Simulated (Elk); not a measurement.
# Magnetic state of LiVS2 from several starts

Wanted: the moments of LiVS2 and the energy of each order that was tried.

Calculated with Elk 11.2.3 (patched build); PBE; all-electron APW+lo, Dirac cores, scalar-relativistic bands.

### 1. Starting point

The structure is trigonal, space group P-3m1 (No. 164). Conventional cell: a = 3.380 Å, b = 3.380 Å, c = 6.138 Å, α = 90.00°, β = 90.00°, γ = 120.00°. Nearest to Li lie 6 S at 2.54 Å. Nearest to V lie 6 S at 2.43 Å. Nearest to S lie 3 V at 2.43 Å and 3 Li at 2.54 Å. Farther neighbours and most contacts between anions are not listed.

### 2. Order 1, typed as ferro +

The parallel start comes first: it fits the smallest cell, keeps the most symmetry and shows whether parallel moments form.

Moments are seeded by fields in the spheres (the last three columns under atoms), set against the wanted direction and reduced each loop.

The input, elk.in:

```
tasks
  0

xctype
  20

rgkmax
  7.0

nempty
  14

swidth
  0.003

reducebf
  0.6

epsengy
  1e-05

maxscl
  100

lmaxi
  3

spinpol
  .true.

sppath
  './'

avec
  6.38784121907 0.00000000000 0.00000000000
  -3.19392060954 5.53203277103 0.00000000000
  0.00000000000 0.00000000000 11.59932792557

atoms
  3
  'Li.in'
  1
  0.0000000000 0.0000000000 0.5000000000   0.000000 0.000000 0.000000
  'V.in'
  1
  0.0000000000 0.0000000000 0.0000000000   0.000000 0.000000 -0.200000
  'S.in'
  2
  0.3333333333 0.6666666667 0.2350000000   0.000000 0.000000 0.000000
  0.6666666667 0.3333333333 0.7650000000   0.000000 0.000000 0.000000

ngridk
  6 6 6
```

Started as:

```
OMP_NUM_THREADS=2 elk
```

Numbers of over 12 decimals in the logs are rounded to 6 here.

Log:

```text
┌─────────────────────────┐
│ Elk code version 11.2.3 │
└─────────────────────────┘

All units are atomic (Hartree, Bohr, etc.)

┌─────────────────────────────────────────────────┐
│ Ground-state run starting from atomic densities │
└─────────────────────────────────────────────────┘

Lattice vectors :
   6.387841219       0.000000000       0.000000000
  -3.193920610       5.532032771       0.000000000
   0.000000000       0.000000000       11.59932793

Reciprocal lattice vectors :
  0.9836163880      0.5678911864      -0.000000000
   0.000000000       1.135782373       0.000000000
   0.000000000      -0.000000000      0.5416852897

Unit cell volume      :    409.8941151
Brillouin zone volume :   0.6051568058

Muffin-tin inner radius fraction :   0.1000000000E-01

Nuclei treated as point charges

Species : 1 (Li)
 parameters loaded from : Li.in
 name : lithium
 nuclear charge    :   -3.000000000
 electronic charge :    3.000000000
 atomic mass :    12652.66898
 muffin-tin radius :    1.800000000
 number of radial points in muffin-tin :    593
 inner part over the whole radius :   0.9806707936E-02
 number on inner part of muffin-tin    :    401
 approximate nuclear radius :   0.4000070961E-04
 number of mesh points to nuclear radius :    148
 atomic positions (lattice), magnetic fields (Cartesian) :
  1 :   0.00000000  0.00000000  0.00000000    0.00000000  0.00000000  0.00000000

Species : 2 (V)
 parameters loaded from : V.in
 name : vanadium
 nuclear charge    :   -23.00000000
 electronic charge :    23.00000000
 atomic mass :    92860.67382
 muffin-tin radius :    2.366627132
 number of radial points in muffin-tin :    993
 inner part over the whole radius :   0.9961420585E-02
 number on inner part of muffin-tin    :    699
 approximate nuclear radius :   0.6897515165E-04
 number of mesh points to nuclear radius :    327
 atomic positions (lattice), magnetic fields (Cartesian) :
  1 :   0.00000000  0.00000000  0.50000000    0.00000000  0.00000000 -0.20000000

Species : 3 (S)
 parameters loaded from : S.in
 name : sulphur
 nuclear charge    :   -16.00000000
 electronic charge :    16.00000000
 atomic mass :    58450.91931
 muffin-tin radius :    2.169408204
 number of radial points in muffin-tin :    793
 inner part over the whole radius :   0.9932438642E-02
 number on inner part of muffin-tin    :    554
 approximate nuclear radius :   0.6195814986E-04
 number of mesh points to nuclear radius :    251
 atomic positions (lattice), magnetic fields (Cartesian) :
  1 :   0.33333333 -0.33333333 -0.26500000    0.00000000  0.00000000  0.00000000
  2 :  -0.33333333  0.33333333  0.26500000    0.00000000  0.00000000  0.00000000

Total number of atoms per unit cell :    4
Total muffin-tin volume :    165.4874099
 ratio of muffin-tin to unit cell volume :   0.4037320952

Spin treatment :
 spin-polarised
 global magnetic field (Cartesian) :    0.000000000       0.000000000       0.000000000
 collinear magnetisation in z-direction

Number of Bravais lattice symmetries :   24
Number of crystal symmetries         :   12
Crystal has inversion symmetry
Real symmetric eigensolver will be used

k-point grid :      6     6     6
k-point offset :    0.000000000       0.000000000       0.000000000
k-point set is reduced with full crystal symmetry group
Total number of k-points :       34

Muffin-tin radius times maximum |G+k| :    7.000000000
 using average radius
Maximum |G+k| for APW functions       :    3.292009390
Maximum (1/2)|G+k|²                   :    5.418662913
Maximum |G| for potential and density :    12.00000000
Constant for pseudocharge density :    7
 order of it for each species :   14  14  14
 order of it for pair densities of each species (exact exchange by exxq0 0: 14) :    5  12  10
Radial integration step length :    1

G-vector grid sizes :     25    25    45
Number of G-vectors :    11973

Maximum angular momentum used for
 APW functions            :    8
 outer part of muffin-tin :    6
 inner part of muffin-tin :    3

Total nuclear charge    :   -58.00000000
Total core charge       :    30.00000000
Total valence charge    :    28.00000000
Total excess charge     :    0.000000000
Total electronic charge :    58.00000000

Effective Wigner radius, rₛ :    1.190469738

Number of empty states         :     56
Total number of valence states :    142
Total number of core states    :     30

Third-order local-orbitals added for an l without core states : T
Total number of local-orbitals :     37

Exchange-correlation functional :     20     0     0
 Perdew-Burke-Ernzerhof, Phys. Rev. Lett. 77, 3865 (1996)
 gradient requirement :    1
 generalised gradient approximation (GGA)

Smearing type :    3
 Fermi-Dirac
Smearing width :   0.3000000000E-02
Effective electronic temperature (K) :    947.3250744

Mixing type :    3
 Broyden mixing, J. Phys. A: Math. Gen. 17, L317 (1984)

Kohn-Sham potential initialised from atomic data

┌──────────────────────────────┐
│ Self-consistent loop started │
└──────────────────────────────┘

┌─────────────────┐
│ Loop number : 1 │
└─────────────────┘

Energies :
 Fermi                       :     0.148195
 sum of occupied eigenvalues :     -1009.3473010686
 electron kinetic            :      1766.8986477517
 core electron kinetic       :      1651.4138124570
 Coulomb                     :     -3424.3594575479
 Coulomb potential           :     -2647.1333100194
 nuclear-nuclear             :     -262.30389499496
 electron-nuclear            :     -3683.9312414288
 Hartree                     :      521.87567887586
 Madelung                    :     -2100.7928025382
 xc potential                :     -129.05841741897
 xc effective B-field        :    -0.41768471278073E-01
 external B-field            :      0.000000
 exchange                    :     -96.168848456190
 correlation                 :     -2.372273
 electron entropic           :    -0.21417107406723E-02
 total energy                :     -1756.0040726938
 (external B-field energy excluded from total)

Density of states at Fermi energy :    71.10706684
 (states/Hartree/unit cell)

Estimated indirect band gap :   0.2948640732E-02
 from k-point 19 to k-point 3
Estimated direct band gap   :   0.4708721224E-02
 at k-point 10

Charges :
 core                        :    30.00000000
 valence                     :    28.00000000
 interstitial                :    5.410246017
 muffin-tins (core leakage)
  species : 1 (Li)
   atom 1                    :    2.143584652     (   0.000000000    )
  species : 2 (V)
   atom 1                    :    21.11974699     ( -0.2213275039E-06)
  species : 3 (S)
   atom 1                    :    14.66321117     (  0.8651827194E-04)
   atom 2                    :    14.66321117     (  0.8651827194E-04)
 total in muffin-tins        :    52.58975398
 total calculated charge     :    57.99903280
 total charge                :    58.00000000
 error                       :   0.9672016774E-03

Moments :
 interstitial                :   0.1665290453
 muffin-tins
  species : 1 (Li)
   atom 1                    :   0.1350132932E-02
  species : 2 (V)
   atom 1                    :    1.379716315
  species : 3 (S)
   atom 1                    :  -0.1190079515E-01
   atom 2                    :  -0.1190079515E-01
 total in muffin-tins        :    1.357264858
 total moment                :    1.523793903

┌─────────────────┐
│ Loop number : 2 │
└─────────────────┘

Energies :
 Fermi                       :     0.147783
 sum of occupied eigenvalues :     -1009.3276010844
 electron kinetic            :      1762.3475331667
 core electron kinetic       :      1648.7860360716
 Coulomb                     :     -3424.4347302906
 Coulomb potential           :     -2646.9864168477
 nuclear-nuclear             :     -262.30389499496
 electron-nuclear            :     -3684.2300069543
 Hartree                     :      522.09917165872
 Madelung                    :     -2100.9415218667
 xc potential                :     -124.64112665299
 xc effective B-field        :    -0.42339120347200E-01
 external B-field            :      0.000000
 exchange                    :     -96.177426651755
 correlation                 :     -2.372398
 electron entropic           :    -0.21772416817244E-02
 total energy                :     -1760.6391989406
 (external B-field energy excluded from total)

Density of states at Fermi energy :    72.55377246
 (states/Hartree/unit cell)

Estimated indirect band gap :   0.2496196252E-02
 from k-point 19 to k-point 3
Estimated direct band gap   :   0.4072223092E-02
 at k-point 10

Charges :
 core                        :    30.00000000
 valence                     :    28.00000000
 interstitial                :    5.404645231
 muffin-tins (core leakage)
  species : 1 (Li)
   atom 1                    :    2.143158054     (   0.000000000    )
  species : 2 (V)
   atom 1                    :    21.13915501     ( -0.2213271646E-06)
  species : 3 (S)
   atom 1                    :    14.65652085     (  0.8655066143E-04)
   atom 2                    :    14.65652085     (  0.8655066143E-04)
 total in muffin-tins        :    52.59535477
 total calculated charge     :    57.99903273
 total charge                :    58.00000000
 error                       :   0.9672740840E-03

Moments :
 interstitial                :   0.1655053816
 muffin-tins
  species : 1 (Li)
   atom 1                    :   0.1302030416E-02
  species : 2 (V)
   atom 1                    :    1.390141436
  species : 3 (S)
   atom 1                    :  -0.1260141241E-01
   atom 2                    :  -0.1260141241E-01
 total in muffin-tins        :    1.366240641
 total moment                :    1.531746023

RMS change in Kohn-Sham potential (target) :    6.076265786     (  0.1000000000E-05)
Absolute change in total energy (target)   :    4.635126247     (  0.1000000000E-04)

[... loops 3 to 22 left out ...]

┌──────────────────┐
│ Loop number : 23 │
└──────────────────┘

Energies :
 Fermi                       :     0.237746
 sum of occupied eigenvalues :     -1003.3036046653
 electron kinetic            :      1768.7733422489
 core electron kinetic       :      1650.9870827547
 Coulomb                     :     -3425.4677783724
 Coulomb potential           :     -2644.3401910648
 nuclear-nuclear             :     -262.30389499496
 electron-nuclear            :     -3688.9306452852
 Hartree                     :      525.76676190773
 Madelung                    :     -2103.2976828400
 xc potential                :     -127.68675176219
 xc effective B-field        :    -0.50005448888066E-01
 external B-field            :      0.000000
 exchange                    :     -96.325628809704
 correlation                 :     -2.374328
 electron entropic           :    -0.27856629373044E-02
 total energy                :     -1755.3971790515
 (external B-field energy excluded from total)

Density of states at Fermi energy :    97.91064357
 (states/Hartree/unit cell)

Estimated indirect band gap :   0.5998971122E-03
 from k-point 12 to k-point 3
Estimated direct band gap   :   0.1622246300E-02
 at k-point 3

Charges :
 core                        :    30.00000000
 valence                     :    28.00000000
 interstitial                :    5.309665257
 muffin-tins (core leakage)
  species : 1 (Li)
   atom 1                    :    2.144196437     (   0.000000000    )
  species : 2 (V)
   atom 1                    :    21.48567189     ( -0.2213319377E-06)
  species : 3 (S)
   atom 1                    :    14.53023321     (  0.8691389324E-04)
   atom 2                    :    14.53023321     (  0.8691389324E-04)
 total in muffin-tins        :    52.69033474
 total calculated charge     :    57.99906043
 total charge                :    58.00000000
 error                       :   0.9395727521E-03

Moments :
 interstitial                :   0.1925735150
 muffin-tins
  species : 1 (Li)
   atom 1                    :   0.2085031578E-02
  species : 2 (V)
   atom 1                    :    1.483110199
  species : 3 (S)
   atom 1                    :  -0.1001105129E-01
   atom 2                    :  -0.1001105129E-01
 total in muffin-tins        :    1.465173128
 total moment                :    1.657746643

RMS change in Kohn-Sham potential (target) :   0.5500762979E-06 (  0.1000000000E-05)
Absolute change in total energy (target)   :   0.5082375083E-05 (  0.1000000000E-04)

Convergence targets achieved

┌──────────────────┐
│ Loop number : 24 │
└──────────────────┘

Energies :
 Fermi                       :     0.237746
 sum of occupied eigenvalues :     -1003.3036245448
 electron kinetic            :      1768.7733190226
 core electron kinetic       :      1650.9870685078
 Coulomb                     :     -3425.4677782803
 Coulomb potential           :     -2644.3401933910
 nuclear-nuclear             :     -262.30389499496
 electron-nuclear            :     -3688.9306424258
 Hartree                     :      525.76675914046
 Madelung                    :     -2103.2976815848
 xc potential                :     -127.68674716585
 xc effective B-field        :    -0.50003059012661E-01
 external B-field            :      0.000000
 exchange                    :     -96.325626769204
 correlation                 :     -2.374329
 electron entropic           :    -0.27856429278838E-02
 total energy                :     -1755.3972003606
 (external B-field energy excluded from total)

Density of states at Fermi energy :    97.90968572
 (states/Hartree/unit cell)

Estimated indirect band gap :   0.5983379649E-03
 from k-point 12 to k-point 3
Estimated direct band gap   :   0.1620668539E-02
 at k-point 3

Charges :
 core                        :    30.00000000
 valence                     :    28.00000000
 interstitial                :    5.309666756
 muffin-tins (core leakage)
  species : 1 (Li)
   atom 1                    :    2.144196409     (   0.000000000    )
  species : 2 (V)
   atom 1                    :    21.48567233     ( -0.2213319252E-06)
  species : 3 (S)
   atom 1                    :    14.53023225     (  0.8691387909E-04)
   atom 2                    :    14.53023225     (  0.8691387909E-04)
 total in muffin-tins        :    52.69033324
 total calculated charge     :    57.99906043
 total charge                :    58.00000000
 error                       :   0.9395728841E-03

Moments :
 interstitial                :   0.1925684299
 muffin-tins
  species : 1 (Li)
   atom 1                    :   0.2085023374E-02
  species : 2 (V)
   atom 1                    :    1.483073854
  species : 3 (S)
   atom 1                    :  -0.1000807109E-01
   atom 2                    :  -0.1000807109E-01
 total in muffin-tins        :    1.465142736
 total moment                :    1.657711166

┌──────────────────────────────┐
│ Self-consistent loop stopped │
└──────────────────────────────┘

Wrote STATE.OUT
```

Run time: 3.5 min. Hardware: 2 threads of Arm Neoverse V2, shared host; peak memory 0.19 GiB; 7 min of CPU time.

Spin moment in the muffin-tin sphere by atom:

| atom | spin moment in the muffin-tin sphere (μB) |
| --- | --- |
| Li1 | 0.00 |
| V2 | 1.48 |
| S3 | -0.01 |
| S4 | -0.01 |

This step gave:

- density of states at the Fermi level: 3.598 states/eV/cell
- moment between the spheres: 0.1926 μB
- magnetization: 1.658 μB
- final state: ferromagnetic

After 24 cycles the largest moment stands at 1.48 μB.

### 3. Start 2: antiferro q=(0,1/2,0) +-

Reversing part of the moments tests the sign of the couplings between them.

The cell is doubled to 8 atoms to hold this order. Its mesh is chosen so that both cells sample the same points.

The input, elk.in:

```
tasks
  0

xctype
  20

rgkmax
  7.0

nempty
  14

swidth
  0.003

reducebf
  0.6

epsengy
  1e-05

maxscl
  100

lmaxi
  3

spinpol
  .true.

sppath
  './'

avec
  6.38784121907 0.00000000000 0.00000000000
  -6.38784121907 11.06406554207 0.00000000000
  0.00000000000 0.00000000000 11.59932792557

atoms
  3
  'Li.in'
  2
  0.0000000000 0.0000000000 0.5000000000   0.000000 0.000000 0.000000
  0.0000000000 0.5000000000 0.5000000000   0.000000 0.000000 0.000000
  'V.in'
  2
  0.0000000000 0.0000000000 0.0000000000   0.000000 0.000000 -0.200000
  0.0000000000 0.5000000000 0.0000000000   0.000000 0.000000 0.200000
  'S.in'
  4
  0.3333333333 0.3333333334 0.2350000000   0.000000 0.000000 0.000000
  0.3333333333 0.8333333333 0.2350000000   0.000000 0.000000 0.000000
  0.6666666667 0.1666666666 0.7650000000   0.000000 0.000000 0.000000
  0.6666666667 0.6666666666 0.7650000000   0.000000 0.000000 0.000000

ngridk
  6 3 6
```

Started as:

```
OMP_NUM_THREADS=2 elk
```

Log:

```text
┌─────────────────────────┐
│ Elk code version 11.2.3 │
└─────────────────────────┘

All units are atomic (Hartree, Bohr, etc.)

┌─────────────────────────────────────────────────┐
│ Ground-state run starting from atomic densities │
└─────────────────────────────────────────────────┘

Lattice vectors :
   6.387841219       0.000000000       0.000000000
  -6.387841219       11.06406554       0.000000000
   0.000000000       0.000000000       11.59932793

Species : 1 (Li)
 muffin-tin radius :    1.800000000
 atomic positions (lattice), magnetic fields (Cartesian) :
  1 :   0.00000000  0.00000000  0.00000000    0.00000000  0.00000000  0.00000000
  2 :   0.00000000  0.50000000  0.00000000    0.00000000  0.00000000  0.00000000

Species : 2 (V)
 muffin-tin radius :    2.366627132
 atomic positions (lattice), magnetic fields (Cartesian) :
  1 :   0.00000000  0.00000000  0.50000000    0.00000000  0.00000000 -0.20000000
  2 :   0.00000000  0.50000000  0.50000000    0.00000000  0.00000000  0.20000000

Species : 3 (S)
 muffin-tin radius :    2.169408204
 atomic positions (lattice), magnetic fields (Cartesian) :
  1 :   0.33333333  0.33333333 -0.26500000    0.00000000  0.00000000  0.00000000
  2 :   0.33333333 -0.16666667 -0.26500000    0.00000000  0.00000000  0.00000000
  3 :  -0.33333333  0.16666667  0.26500000    0.00000000  0.00000000  0.00000000
  4 :  -0.33333333 -0.33333333  0.26500000    0.00000000  0.00000000  0.00000000

Total number of atoms per unit cell :    8
Total muffin-tin volume :    330.9748199
 ratio of muffin-tin to unit cell volume :   0.4037320953

Spin treatment :
 spin-polarised
 global magnetic field (Cartesian) :    0.000000000       0.000000000       0.000000000
 collinear magnetisation in z-direction

Number of Bravais lattice symmetries :    8
Number of crystal symmetries         :    8
Crystal has inversion symmetry
Real symmetric eigensolver will be used

k-point grid :      6     3     6
k-point offset :    0.000000000       0.000000000       0.000000000
k-point set is reduced with full crystal symmetry group
Total number of k-points :       40

Muffin-tin radius times maximum |G+k| :    7.000000000
 using average radius
Maximum |G+k| for APW functions       :    3.292009390
Maximum (1/2)|G+k|²                   :    5.418662912
Maximum |G| for potential and density :    12.00000000
Constant for pseudocharge density :    7
 order of it for each species :   14  14  14
 order of it for pair densities of each species (exact exchange by exxq0 0: 14) :    5  12  10
Radial integration step length :    1

G-vector grid sizes :     25    49    45
Number of G-vectors :    23947

Maximum angular momentum used for
 APW functions            :    8
 outer part of muffin-tin :    6

Number of empty states         :    112
Total number of valence states :    282
Total number of core states    :     60

Third-order local-orbitals added for an l without core states : T
Total number of local-orbitals :     74

Exchange-correlation functional :     20     0     0
 Perdew-Burke-Ernzerhof, Phys. Rev. Lett. 77, 3865 (1996)
 gradient requirement :    1
 generalised gradient approximation (GGA)

Smearing type :    3
 Fermi-Dirac
Smearing width :   0.3000000000E-02
Effective electronic temperature (K) :    947.3250744

Mixing type :    3
 Broyden mixing, J. Phys. A: Math. Gen. 17, L317 (1984)

Kohn-Sham potential initialised from atomic data

┌──────────────────────────────┐
│ Self-consistent loop started │
└──────────────────────────────┘

[... earlier loops left out ...]

┌─────────────────┐
│ Loop number : 8 │
└─────────────────┘

[key lines of the parts left out:]
total energy                :     -3510.4286756801
```

Wall time 7.9 min (2 threads); peak memory 0.41 GiB.

The run was cut off at its time limit.

It was cut off while still iterating. More time helps where the residual falls; where it has stalled, the mixing must change.

[end of part 1 of 2]

[Logs and program files are shortened in this print: banners, set-up blocks, solver, clock and traceback lines can be left out without a mark of their own.]

[Logs are printed without paths, hosts, clocks, repeated set-up lines and the standing remarks that a program may print on its own settings, such as how far it seeks lower states.]

[Hosts, paths, dates, database ids (printed as entryN), source tags and the programs' standing remarks are cut or masked in the printed files.]

[Where a cell is said to come from a database of computed structures, the database is the Materials Project.]
